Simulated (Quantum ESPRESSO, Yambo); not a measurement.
# Excitons of BP (P6_3mc) on ever denser meshes, part 2 of 4

Aim: the absorption spectrum of BP (P6_3mc) with electron-hole interaction, and what each part of the kernel does.

Quantum ESPRESSO 7.5 and Yambo 5.3.0; LDA and many-body steps on it, plane waves. Known limits of the many-body steps: not at the basis limit; coarse k mesh; bindings not settled in the k mesh.

So far. Step 4 (Screening and self-energy, 6×6×4 mesh, 76 bands …): The gap on the mesh goes from 0.92 eV to 1.70 eV, a correction of +0.77 eV. Step 5 (Excitons): The lowest state lies at 3.340 eV, 0.214 eV under the direct gap.

## (6) Levels from G0W0

This step: Bethe-Salpeter equation on LDA with G0W0 levels, plane waves, norm-conserving pseudopotentials.

Contents of bse4.in:

```
optics
bss
bse
em1s
dipoles
rim_cut
RandQpts= 1000000
RandGvec= 1 RL
Chimod= "HARTREE"
BSKmod= "SEX"
BSEmod= "resonant"
BSSmod= "d"
BSENGexx= 30 Ry
BSENGBlk= 6 Ry
% BSEQptR
 1 | 1 |
%
% BSEBands
 4 | 13 |
%
% BEnRange
 0 | 7 | eV
%
% BDmRange
 0.1 | 0.1 | eV
%
BEnSteps= 141
% BLongDir
 1 | 0 | 0 |
%
% BndsRnXs
 1 | 39 |
%
NGsBlkXs= 6 Ry
% LongDrXs
 1 | 1 | 1 |
%
KfnQPdb= "E < ./gw1/ndb.QP"
WRbsWF
```

Command:

```
> OMP_NUM_THREADS=1 mpirun -n 4 yambo -F bse4.in -J bse4,bse3_W -C bse4 > bse4.log
```

What it wrote:

```text
 Yambo, version 5.3.0

 [02] CORE Variables Setup
 =========================

  [... cell, symmetries and grids as in the set-up ...]

  [02.05] Energies & Occupations
  ==============================

  [X] === General ===
  [X] Electronic Temperature                        :  0.000000  0.000000 [eV K]
  [X] Bosonic    Temperature                        :  0.000000  0.000000 [eV K]
  [X] Finite Temperature mode                       : no
  [X] El. density                                   :  0.34356E+24 [cm-3]
  [X] Fermi Level                                   :  9.373472 [eV]

  [X] === Gaps and Widths ===
  [X] Conduction Band Min                           :  0.924998 [eV]
  [X] Valence Band Max                              :  0.000000 [eV]
  [X] Filled Bands                                  :   8
  [X] Empty Bands                                   :    9   76
  [X] Direct Gap                                    :  2.729510 [eV]
  [X] Direct Gap localized at k                     :  1
  [X] Indirect Gap                                  :  0.924998 [eV]
  [X] Indirect Gap between kpts                     :   1  19
  [X] Last valence band width                       :  4.813352 [eV]
  [X] 1st conduction band width                     :  2.849496 [eV]

 [03] Transferred momenta grid and indexing
 ==========================================

 IBZ Q-points                                      :  24
 BZ  Q-points                                      :  144

 K/Q-points units:
 rlu = crystal or reduced units; cc = cartesian coordinates; iku = interal k-units

 Q [ 1]         [rlu]:  0.000000  0.000000  0.000000
 Q [ 2]         [rlu]:  0.000000  0.000000  0.250000
 Q [ 3]         [rlu]:  0.000000  0.000000 -0.500000
[...]
[K+QP] === Gaps and Widths ===
  [K+QP] Conduction Band Min                        :  1.699698 [eV]
  [K+QP] Valence Band Max                           : -0.359423E-5 [eV]
  [K+QP] Filled Bands                               :   8
  [K+QP] Empty Bands                                :    9   76
  [K+QP] Direct Gap                                 :  3.554622 [eV]
  [K+QP] Direct Gap localized at k                  :  1
  [K+QP] Indirect Gap                               :  1.699701 [eV]
  [K+QP] Indirect Gap between kpts                  :   1  19
  [K+QP] Last valence band width                    :  5.043318 [eV]
  [K+QP] 1st conduction band width                  :  2.967706 [eV]

  [coarse-grid] Minimum Bare Gap        [ev]:  0.924998
  [coarse-grid] Minimum Gap Correction  [ev]:  0.774703

  Eqp @ K [ 1]
   -15.8878     -12.6459     -9.49304     -2.25019     -2.25015    -0.447392      0.00000    -0.359423E-5
    3.55462   3.55453   4.02660   4.01828   6.72546   6.72546   8.73531  10.25479
  Eqp @ K [ 2]
  -15.57834 -13.53717  -8.02972  -2.37377  -2.01760  -2.01757  -0.49553  -0.49553
[...]
Eqp @ K [ 3]
[...]
Eqp @ K [ 8]
[...]
Eqp @ K [ 9]
[...]
[... 5 further rows ...]
    2.34313   4.02838   4.31467   6.38055   7.55881   8.83341  10.19478  11.33097
    3.52657   4.75001   4.90845   6.54291   6.87189   9.29783  10.12460  11.22100

 [06] Dipoles
 ============

  [06.01] Setup: observables and procedures
  =========================================

  [WARNING] [r,Vnl^pseudo] included in position and velocity dipoles.

  [WARNING] In case H contains other non local terms, these are neglected

 [07] Static Dielectric Matrix
 =============================

    [08.01.05.02] Main kernel loop
    ==============================

    [08.01.05.03] Wave-Function Phases
    ==================================

    [BSE] WF phases found       :  76.49306 [o/o]

   [08.01.06] BSE solver(s) @q1
   ============================

   [08.01.07] Diago Solver @q1
   ===========================

 [11] Game Over & Game summary
```

This step gave:

| Property | Result |
| --- | --- |
| transitions in the window | 3600 |
| direct gap of the transition levels | 3.555 eV |
| lowest state | 3.342 eV |
| first strong exciton (over a fiftieth of the strongest listed) | 3.796 eV |
| binding of the lowest state below the direct gap | 0.2120 eV |
| Coulomb term of one mesh cell | 0.2238 eV |

The binding is 0.95 times the screened Coulomb term of one mesh cell (0.22 eV), so it is not shown settled.

The lowest state lies at 3.342 eV, 0.212 eV under the direct gap.

The program warns that the window of bands cuts a degenerate level, which breaks the symmetry of states and spectrum.

## (7) Triplet (no exchange term)

This step: Bethe-Salpeter equation on LDA with a scissors shift, plane waves, norm-conserving pseudopotentials.

bse5.in, as its differences from bse4.in of step 6:

```diff
@@ -12,3 +12,3 @@
 BSSmod= "d"
-BSENGexx= 30 Ry
+BSENGexx= 1 RL
 BSENGBlk= 6 Ry
@@ -37,3 +37,5 @@
 %
-KfnQPdb= "E < ./gw1/ndb.QP"
+% KfnQP_E
+ 0.825 | 1.0 | 1.0 |
+%
 WRbsWF
```

Command:

```
> OMP_NUM_THREADS=1 mpirun -n 4 yambo -F bse5.in -J bse5,bse3_W -C bse5 > bse5.log
```

What it wrote:

```text
 Yambo, version 5.3.0

 [02] CORE Variables Setup
 =========================

  [... cell, symmetries and grids as in the set-up ...]

  [02.05] Energies & Occupations
  ==============================

  [X] === General ===
  [X] Electronic Temperature                        :  0.000000  0.000000 [eV K]
  [X] Bosonic    Temperature                        :  0.000000  0.000000 [eV K]
  [X] Finite Temperature mode                       : no
  [X] El. density                                   :  0.34356E+24 [cm-3]
  [X] Fermi Level                                   :  9.373472 [eV]

  [X] === Gaps and Widths ===
  [X] Conduction Band Min                           :  0.924998 [eV]
  [X] Valence Band Max                              :  0.000000 [eV]
  [X] Filled Bands                                  :   8
  [X] Empty Bands                                   :    9   76
  [X] Direct Gap                                    :  2.729510 [eV]
  [X] Direct Gap localized at k                     :  1
  [X] Indirect Gap                                  :  0.924998 [eV]
  [X] Indirect Gap between kpts                     :   1  19
  [X] Last valence band width                       :  4.813352 [eV]
  [X] 1st conduction band width                     :  2.849496 [eV]

 [03] Transferred momenta grid and indexing
 ==========================================

 IBZ Q-points                                      :  24
 BZ  Q-points                                      :  144

 K/Q-points units:
 rlu = crystal or reduced units; cc = cartesian coordinates; iku = interal k-units

 Q [ 1]         [rlu]:  0.000000  0.000000  0.000000
 Q [ 2]         [rlu]:  0.000000  0.000000  0.250000
 Q [ 3]         [rlu]:  0.000000  0.000000 -0.500000
[...]
[K+QP] === Gaps and Widths ===
  [K+QP] Conduction Band Min                        :  1.749998 [eV]
  [K+QP] Valence Band Max                           :  0.000000 [eV]
  [K+QP] Filled Bands                               :   8
  [K+QP] Empty Bands                                :    9   76
  [K+QP] Direct Gap                                 :  3.554510 [eV]
  [K+QP] Direct Gap localized at k                  :  1
  [K+QP] Indirect Gap                               :  1.749998 [eV]
  [K+QP] Indirect Gap between kpts                  :   1  19
  [K+QP] Last valence band width                    :  4.813352 [eV]
  [K+QP] 1st conduction band width                  :  2.849496 [eV]

  [coarse-grid] Minimum Bare Gap        [ev]:  0.924998
  [coarse-grid] Minimum Gap Correction  [ev]:  0.825000

  Eqp @ K [ 1]
   -15.7450     -12.5032     -9.35030     -2.10744     -2.10744    -0.436521    -0.559862E-8   0.00000
    3.55451   3.55451   3.99957   4.03436   6.56680   6.56680   8.57665  10.09613
  Eqp @ K [ 2]
  -15.46945 -13.42827  -7.92082  -2.26487  -1.89007  -1.89007  -0.46930  -0.46930
[...]
Eqp @ K [ 3]
[...]
Eqp @ K [ 8]
[...]
Eqp @ K [ 9]
[...]
[... 5 further rows ...]
    2.39248   3.98715   4.27294   6.24802   7.43950   8.71410  10.07547  11.21166
    3.53470   4.70651   4.82818   6.44114   6.76086   9.18680  10.01358  11.10998

 [06] Dipoles
 ============

  [06.01] Setup: observables and procedures
  =========================================

  [WARNING] [r,Vnl^pseudo] included in position and velocity dipoles.

  [WARNING] In case H contains other non local terms, these are neglected

 [07] Static Dielectric Matrix
 =============================

    [08.01.05.02] Main kernel loop
    ==============================

    [08.01.05.03] Wave-Function Phases
    ==================================

    [BSE] WF phases found       :  76.49306 [o/o]

   [08.01.06] BSE solver(s) @q1
   ============================

   [08.01.07] Diago Solver @q1
   ===========================

 [11] Game Over & Game summary
```

The lowest triplet lies at 3.331 eV; without spin-orbit coupling triplets are dark, so no spectrum is read.

The program warns that the window of bands cuts a degenerate level, which breaks the symmetry of states and spectrum.

## (8) Field along z

Contents of bse6.in:

```
optics
bss
bse
em1s
dipoles
rim_cut
RandQpts= 1000000
RandGvec= 1 RL
Chimod= "HARTREE"
BSKmod= "SEX"
BSEmod= "resonant"
BSSmod= "h"
BSENGexx= 30 Ry
BSENGBlk= 6 Ry
% BSEQptR
 1 | 1 |
%
% BSEBands
 3 | 14 |
%
% BEnRange
 0 | 9 | eV
%
% BDmRange
 0.1 | 0.1 | eV
%
BEnSteps= 181
% BLongDir
 0 | 0 | 1 |
%
% BndsRnXs
 1 | 39 |
%
NGsBlkXs= 6 Ry
% LongDrXs
 1 | 1 | 1 |
%
% KfnQP_E
 0.825 | 1.0 | 1.0 |
%
BSHayTrs= -0.02
```

Command:

```
> OMP_NUM_THREADS=1 mpirun -n 4 yambo -F bse6.in -J bse6,bse3_W -C bse6 > bse6.log
```

What it wrote:

```text
 Yambo, version 5.3.0

 [02] CORE Variables Setup
 =========================

  [... cell, symmetries and grids as in the set-up ...]

  [02.05] Energies & Occupations
  ==============================

  [X] === General ===
  [X] Electronic Temperature                        :  0.000000  0.000000 [eV K]
  [X] Bosonic    Temperature                        :  0.000000  0.000000 [eV K]
  [X] Finite Temperature mode                       : no
  [X] El. density                                   :  0.34356E+24 [cm-3]
[...]
============================

   [08.01.07] Haydock Solver in the optics basis @q1 using the hermitian scheme
   ============================================================================

   Accuracy (requested)      : -0.020000 [o/o]

   [WARNING] [EPS_extend] Possible inaccuracy in the EPS prolungation

   [WARNING] [EPS_extend] Possible inaccuracy in the EPS prolungation

   [WARNING] [EPS_extend] Possible inaccuracy in the EPS prolungation

[...]
[WARNING] [EPS_extend] Possible inaccuracy in the EPS prolungation

   [WARNING] [EPS_extend] Possible inaccuracy in the EPS prolungation
   Iterations                :  113

 [11] Game Over & Game summary
```

Numbers from this step:

```yaml
transitions_in_the_window: 5184
direct_gap_of_the_transition_levels: 3.555 eV
```

The ε₂ has structure finer than the step of the table below, so its rows give means over 0.25 eV, whole bins alone (the curve runs from 0 to 9 eV). Peaks (eV: height): BSE 4.700: 18.7, 5.350: 21.9, 5.750: 45.2, 6.200: 43.3, 7.200: 14.1; no electron-hole interaction 5.600: 14.1, 5.950: 24.0, 6.500: 37.1, 7.000: 38.6, 7.500: 23.0, 8.800: 10.5.

Field along z; broadening 0.1 eV; transition window only. Limits: finite bands, cutoff and mesh; exciton not shown settled in the k mesh. ε₂ against photon energy; means over each step:

```csv
photon energy (eV),BSE,no electron-hole interaction
0.25,0.0765,0.0601
0.50,0.0842,0.0654
0.75,0.0932,0.0715
1.00,0.104,0.0785
1.25,0.116,0.0868
1.50,0.132,0.0966
1.75,0.151,0.108
2.00,0.175,0.123
2.25,0.208,0.141
2.50,0.253,0.165
2.75,0.326,0.198
3.00,0.495,0.255
3.25,1.42,0.407
3.50,1.44,1.17
3.75,1.14,0.797
4.00,2.65,0.794
4.25,7.41,2.04
4.50,8.33,4.10
4.75,15.8,5.06
5.00,9.46,8.62
5.25,16.1,5.94
5.50,17.5,9.56
5.75,36.1,11.0
6.00,36.1,20.5
6.25,35.2,22.6
6.50,24.9,31.5
6.75,14.7,28.4
7.00,8.72,31.4
7.25,13.1,14.5
7.50,9.26,20.5
7.75,4.25,17.2
8.00,3.58,6.40
8.25,6.89,6.18
8.50,5.76,9.64
8.75,3.98,9.05
```

## (9) Beyond Tamm-Dancoff

Contents of bse7.in:

```
optics
bss
bse
em1s
dipoles
rim_cut
RandQpts= 1000000
RandGvec= 1 RL
Chimod= "HARTREE"
BSKmod= "SEX"
BSEmod= "coupling"
BSSmod= "d"
BSENGexx= 30 Ry
BSENGBlk= 6 Ry
% BSEQptR
 1 | 1 |
%
% BSEBands
 5 | 12 |
%
% BEnRange
 0 | 7 | eV
%
% BDmRange
 0.1 | 0.1 | eV
%
BEnSteps= 141
% BLongDir
 1 | 0 | 0 |
%
% BndsRnXs
 1 | 39 |
%
NGsBlkXs= 6 Ry
% LongDrXs
 1 | 1 | 1 |
%
% KfnQP_E
 0.825 | 1.0 | 1.0 |
%
WRbsWF
```

Command:

```
> OMP_NUM_THREADS=1 mpirun -n 4 yambo -F bse7.in -J bse7,bse3_W -C bse7 > bse7.log
```

What it wrote:

```text
 Yambo, version 5.3.0

 [02] CORE Variables Setup
 =========================

  [... cell, symmetries and grids as in the set-up ...]

  [02.05] Energies & Occupations
  ==============================

  [X] === General ===
  [X] Electronic Temperature                        :  0.000000  0.000000 [eV K]
  [X] Bosonic    Temperature                        :  0.000000  0.000000 [eV K]
  [X] Finite Temperature mode                       : no
  [X] El. density                                   :  0.34356E+24 [cm-3]
[...]
=========================================

  [WARNING] [r,Vnl^pseudo] included in position and velocity dipoles.

  [WARNING] In case H contains other non local terms, these are neglected

 [07] Static Dielectric Matrix
 =============================

    [08.01.05.02] Main kernel loop
    ==============================

    [08.01.05.03] Wave-Function Phases
    ==================================

    [BSE] WF phases found       :  76.38889 [o/o]

   [08.01.06] BSE solver(s) @q1
   ============================

   [08.01.07] Diago Solver @q1
   ===========================

   [WARNING] Parallel non-herm diag not yet implemented. Switching to LK

 [11] Game Over & Game summary
```

This step gave:

| Item | Value |
| --- | --- |
| transitions in the window | 2304 |
| direct gap of the transition levels | 3.555 eV |
| lowest state | 3.341 eV |
| first strong exciton (over a fiftieth of the strongest listed) | 3.785 eV |
| binding of the lowest state below the direct gap | 0.2138 eV |
| Coulomb term of one mesh cell | 0.2238 eV |

The binding is 0.96 times the screened Coulomb term of one mesh cell (0.22 eV), so it is not shown settled.

The lowest state lies at 3.341 eV, 0.214 eV under the direct gap.

The program warns that the window of bands cuts a degenerate level, which breaks the symmetry of states and spectrum.

## (10) Finite momentum (q 2)

bse8.in, as its differences from bse7.in of step 9:

```diff
@@ -10,3 +10,3 @@
 BSKmod= "SEX"
-BSEmod= "coupling"
+BSEmod= "resonant"
 BSSmod= "d"
@@ -15,6 +15,6 @@
 % BSEQptR
- 1 | 1 |
+ 2 | 2 |
 %
 % BSEBands
- 5 | 12 |
+ 5 | 13 |
 %
```

Command:

```
> OMP_NUM_THREADS=1 mpirun -n 4 yambo -F bse8.in -J bse8,bse3_W -C bse8 > bse8.log
```

What it wrote:

```text
 Yambo, version 5.3.0

 [02] CORE Variables Setup
 =========================

  [... cell, symmetries and grids as in the set-up ...]

  [02.05] Energies & Occupations
  ==============================

  [X] === General ===
  [X] Electronic Temperature                        :  0.000000  0.000000 [eV K]
  [X] Bosonic    Temperature                        :  0.000000  0.000000 [eV K]
  [X] Finite Temperature mode                       : no
  [X] El. density                                   :  0.34356E+24 [cm-3]
[...]
[06] Dipoles
 ============

  [06.01] Setup: observables and procedures
  =========================================

  [WARNING] [r,Vnl^pseudo] included in position and velocity dipoles.

  [WARNING] In case H contains other non local terms, these are neglected

 [07] Static Dielectric Matrix
 =============================

    [08.01.05.02] Main kernel loop
    ==============================

    [08.01.05.03] Wave-Function Phases
    ==================================

    [BSE] WF phases found       :  76.19599 [o/o]

   [08.01.06] BSE solver(s) @q2
   ============================

   [08.01.07] Diago Solver @q2
   ===========================

 [11] Game Over & Game summary
```

Numbers from this step:

- transitions in the window: 2880
- lowest state: 3.603 eV
- first strong exciton (over a fiftieth of the strongest listed): 3.795 eV

The lowest state lies at 3.603 eV.

The program warns that the window of bands cuts a degenerate level, which breaks the symmetry of states and spectrum.

## (11) Finite momentum (q 3)

bse9.in, as its differences from bse8.in of step 10:

```diff
@@ -15,3 +15,3 @@
 % BSEQptR
- 2 | 2 |
+ 3 | 3 |
 %
```

Command:

```
> OMP_NUM_THREADS=1 mpirun -n 4 yambo -F bse9.in -J bse9,bse3_W -C bse9 > bse9.log
```

What it wrote:

```text
 Yambo, version 5.3.0

 [02] CORE Variables Setup
 =========================

  [... cell, symmetries and grids as in the set-up ...]

  [02.05] Energies & Occupations
  ==============================

  [X] === General ===
  [X] Electronic Temperature                        :  0.000000  0.000000 [eV K]
  [X] Bosonic    Temperature                        :  0.000000  0.000000 [eV K]
  [X] Finite Temperature mode                       : no
  [X] El. density                                   :  0.34356E+24 [cm-3]
[...]
[06] Dipoles
 ============

  [06.01] Setup: observables and procedures
  =========================================

  [WARNING] [r,Vnl^pseudo] included in position and velocity dipoles.

  [WARNING] In case H contains other non local terms, these are neglected

 [07] Static Dielectric Matrix
 =============================

    [08.01.05.02] Main kernel loop
    ==============================

    [08.01.05.03] Wave-Function Phases
    ==================================

    [BSE] WF phases found       :  76.19599 [o/o]

   [08.01.06] BSE solver(s) @q3
   ============================

   [08.01.07] Diago Solver @q3
   ===========================

 [11] Game Over & Game summary
```

Numbers from this step:

```
transitions in the window                                      : 2880
lowest state                                                   : 4.079 eV
first strong exciton (over a fiftieth of the strongest listed) : 4.281 eV
```

The lowest state lies at 4.079 eV.

The ε₂ has structure finer than the step of the table below, so its rows give means over 0.25 eV, whole bins alone (the curve runs from 0 to 7 eV). Peaks (eV: height): BSE 4.750: 1.93, 5.700: 4.56, 6.200: 6.63; no electron-hole interaction 5.050: 1.72, 6.000: 2.87, 6.700: 5.25.

Longitudinal response along q; broadening 0.1 eV; transition window only; momentum transfer q number 3. Limits: finite bands, cutoff and mesh; exciton not shown settled in the k mesh. The ε₂ by photon energy; means over each step:

```csv
photon energy (eV),BSE,no electron-hole interaction
0.25,0.0231,0.0198
0.50,0.0248,0.0212
0.75,0.0268,0.0227
1.00,0.0291,0.0245
1.25,0.0317,0.0265
1.50,0.0346,0.0287
1.75,0.0381,0.0313
2.00,0.0422,0.0342
2.25,0.0471,0.0377
2.50,0.0531,0.0419
2.75,0.0605,0.0469
3.00,0.0703,0.0532
3.25,0.0837,0.0614
3.50,0.104,0.0727
3.75,0.142,0.0901
4.00,0.261,0.124
4.25,0.797,0.249
4.50,0.843,0.610
4.75,1.81,0.781
5.00,1.02,1.51
5.25,0.688,0.676
5.50,1.97,0.534
5.75,3.92,1.54
6.00,3.25,2.56
6.25,5.68,2.35
6.50,4.74,4.29
6.75,3.08,4.06
```

The program warns that the window of bands cuts a degenerate level, which breaks the symmetry of states and spectrum.

(Continued in part 3 of 4.)

[Paths, hosts, dates, memory and timing lines, banners, echoed tables and standing remarks are left out of the program output.]

[Logs are printed without paths, hosts, clocks, repeated set-up lines and the standing remarks that a program may print on its own settings, such as how far it seeks lower states.]

[Runs of the session that timed out or met a known fault of the program may be left out.]

[Hosts, paths, dates, database ids (printed as entryN), source tags and the programs' standing remarks are cut or masked in the printed files.]
